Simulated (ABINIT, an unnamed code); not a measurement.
Planning a run of ABINIT 10.8.3.22 (patched build) on WN2 (P-6m2). The input:

```
acell 3*1.0 Angstrom
rprim 
  2.916411721865 -0.000000000017 0.000000000000
  -1.458205860918 2.525686639039 0.000000000000
  0.000000000000 0.000000000000 3.901108730000
ntypat 2
znucl 74 7
natom 3
typat 1 2 2
xred 
  0.666666666667 0.333333333333 0.500000000000
  0.000000000000 -0.000000000000 0.818249040000
  0.000000000000 -0.000000000000 0.181750960000
pp_dirpath "pseudos"
pseudos "W.upf, N.upf"
ecut 36
ngkpt 6 6 6
nshiftk 1
shiftk 0.11 0.21 0.31
kptopt 3
chksymbreak 0
istwfk *1
occopt 1
irdwfk 1
optdriver 99
bs_calctype 1
mbpt_sciss 0.501 eV
bs_loband 8
nband 17
bs_exchange_term 1
bs_coulomb_term 21
bs_coupling 0
bs_algorithm 2
bs_freq_mesh 0 8 0.05 eV
zcut 0.15 eV
ecuteps 3
ecutwfn 18
inclvkb 2
mdf_epsinf 13.38
irdden 1
bs_haydock_niter 300
bs_haydock_tol -0.02 0
indata_prefix "in"
outdata_prefix "out"
tmpdata_prefix "tmp"
```

```sh
abinit run.abi > log
```

Q: Estimate wall time and host memory on 1 MPI rank of Arm Neoverse V1, shared host.

It took 11 min; on shared hardware allow 5.6 min to 23 min. Peak host memory was 0.76 GiB.

The kernel grows as the square of the matrix size, and full diagonalisation as its cube.

[Paths, hosts, dates, memory and timing lines, banners, echoed tables and standing remarks are left out of the program output.]

[Logs are printed without paths, hosts, clocks, repeated set-up lines and the standing remarks that a program may print on its own settings, such as how far it seeks lower states.]

[Runs of the session that timed out or met a known fault of the program may be left out.]

[Hosts, paths, dates, database ids (printed as entryN), source tags and the programs' standing remarks are cut or masked in the printed files.]

[G0W0 gaps are taken among the corrected bands and points alone; a level outside them can change the order at an edge.]

[Where the unnamed code stands beside ABINIT at settings called matched, ABINIT's density can come from a denser mesh and the files from another edition; pairs whose starting gaps differed by over 0.03 eV were left out, so agreement reads better than it is.]
